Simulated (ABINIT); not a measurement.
Two runs on CdTe (F-43m).

```
Cd Te
1.0
     0.00000    3.24000    3.24000
     3.24000    0.00000    3.24000
     3.24000    3.24000    0.00000
Cd Te
1 1
Cartesian
  0.0000 0.0000 0.0000
  1.6200 1.6200 1.6200
```

The cell and positions come from the Crystallography Open Database and are kept as given unless a step says otherwise. Spin-orbit coupling is left out unless a run names it.

The first (ABINIT, G0W0 on PBE, norm-conserving files, 4×4×4 mesh, 97 bands, screening to 108.8 eV, Godby-Needs plasmon pole) moved the gap on the mesh from 0.77 eV to 1.87 eV.

Question: What gap does the second give (ABINIT, QSGW on PBE, norm-conserving files, 4×4×4 mesh, 97 bands, screening to 108.8 eV, Godby-Needs plasmon pole, carried to self-consistency)?

2.25 eV, that is +0.38 eV from the first. Updating levels and orbitals weakens the screening, and without vertex terms the gap overshoots.

The 4×4×4 mesh is coarse for this cell, which bears on the long-range parts of exchange and screening.

The norm-conserving file of at least one element keeps a d shell over frozen s and p shells of the same row. Exchange with those shells is missing from the self-energy, an error of 0.3 to 0.9 eV in cases checked, whose sign depends on which edge lies on those atoms.

Measured cost of this study's runs, whether or not they are used above (ABINIT, PBE, CdTe, 2 atoms, cutoff 47 Ha), all on 8 MPI ranks of Arm Neoverse V1, shared host:

| run | k-mesh | bands | screening cutoff | frequencies | runs | wall time |
| --- | --- | --- | --- | --- | --- | --- |
| SCF | 6×6×6 | – | – | – | 1 | 21 s |
| states at fixed density | 4×4×4 | 105 | – | – | 1 | 33 s |
| screening | 4×4×4 | 97 | 4 Ha | plasmon pole | 1 | 35 s |
| G0W0 self-energy | 4×4×4 | 97 | 4 Ha | plasmon pole | 1 | 4.9 s |
| QSGW self-energy, one cycle | 4×4×4 | 97 | 4 Ha | plasmon pole | 6 | 3.1 to 3.5 min each |
| screening, one cycle | 4×4×4 | 97 | 4 Ha | plasmon pole | 10 | 7.2 to 32 s each |

Each time is that of one step. Some steps read the files of earlier runs, which need not all be listed here.

[Paths, hosts, dates, memory and timing lines, banners, echoed tables and standing remarks are left out of the program output.]

[Logs are printed without paths, hosts, clocks, repeated set-up lines and the standing remarks that a program may print on its own settings, such as how far it seeks lower states.]

[Runs of the session that timed out or met a known fault of the program may be left out.]

[Hosts, paths, dates, database ids (printed as entryN), source tags and the programs' standing remarks are cut or masked in the printed files.]

[G0W0 gaps are taken among the corrected bands and points alone; a level outside them can change the order at an edge.]

[Where the unnamed code stands beside ABINIT at settings called matched, ABINIT's density can come from a denser mesh and the files from another edition; pairs whose starting gaps differed by over 0.03 eV were left out, so agreement reads better than it is.]
